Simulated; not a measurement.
Computed results, one entry a study.

## How settings change the result for ThTi2O6 (C2/m) (216 atoms)

The cell holds 216 atoms: 24 Th, 48 Ti and 144 O. Cell: a = 19.644 Å, b = 11.472 Å, c = 14.072 Å, α = 90.0°, β = 118.8°, γ = 90.0°. It derives from ThTi2O6 (C2/m), repeated 2×3×2. ThTi2O6, space group C2/m, structure from the Crystallography Open Database, 2 x 3 x 2 conventional cells; every coordinate displaced by a Gaussian of 0.02 A.

| Property | Result |
| --- | --- |
| method | Kohn-Sham DFT, PBE, PAW (set soft_2), plane waves (and 6 further levels or steps) |
| program | unnamed code |
| settings of one run | cutoff 420 eV, 1×1×1 k-mesh, Fermi-Dirac occupations, smearing width 0.025 eV, threads 6, repeats 1×1×1, PAW set soft 2 |
| notes | One k-point samples the zone, so gaps and level spacings can miss the band edges. At 216 atoms the run with support functions low takes roughly 2.6 times the time of plane waves (whose run also made extra analyses, so the like-for-like ratio is larger), in 10 SCF cycles against 10. Only the Γ point is sampled in the main run, in a cell whose shortest periodic width is 11 Å. The levels lack spin–orbit coupling, which is large for the heavy elements here. |
| free energy per atom | -2405.8178 eV/atom |
| density | 6.08 g/cm³ |
| pressure | 4.808 GPa |
| r.m.s. force component | 0.8481 eV/Å |
| spacing of highest filled and lowest empty level | 3.119 eV |
| wall time of the 11 DFT runs | 7.7 min |

Tightening the reference moves its forces by 0.14 % with a cutoff of 600 eV and 1.7 % with the k-mesh 2×2×2, so it isn't converged in k-sampling. Of the other numerical variants, scf.occupations.method = "methfessel_paxton" and scf.occupations.width = 0.001 (5.0e-4 %) and support functions low (0.18 %) stay within 1 % of the reference; cutoff 300 eV (12 %) lies over 1 %. Among the changes of functional, dispersion, potentials or spin set against this reference, functional HSE06 moves the forces most, by 180 meV/Å r.m.s. (21 %).

Wall times in the study that this comes from, which may hold more runs than are used here (ThTi2O6, 216 atoms), all on 1 × NVIDIA H100 80GB HBM3 with 6 threads of AMD EPYC 7R13 (Zen 3), shared host:

| run | level | k-mesh | cutoff | runs | wall time |
| --- | --- | --- | --- | --- | --- |
| SCF and DOS | PBE | 1×1×1 | 420 eV | 2 | 6.9 to 7.3 s each |
| SCF and DOS | PBE, low-accuracy support functions | 1×1×1 | 420 eV | 1 | 19 s |
| SCF and DOS | r2SCAN+rVV10 | 1×1×1 | 500 eV | 1 | 16 s |
| SCF and DOS | HSE06 | 1×1×1 | 420 eV | 1 | 5.6 min |
| SCF and DOS | RPBE | 1×1×1 | 420 eV | 1 | 6.9 s |
| SCF and DOS (altered settings) | PBE | 1×1×1 | 300 eV | 1 | 5.8 s |
| SCF and DOS | PBE | 1×1×1 | 930 eV | 1 | 21 s |
| SCF and DOS | PBE | 1×1×1 | 600 eV | 1 | 8.7 s |
| SCF and DOS | PBE | 2×2×2 | 420 eV | 1 | 27 s |
| SCF and DOS | BLYP | 1×1×1 | 420 eV | 1 | 7 s |

[Hosts, paths, dates, database ids (printed as entryN), source tags and the programs' standing remarks are cut or masked in the printed files.]
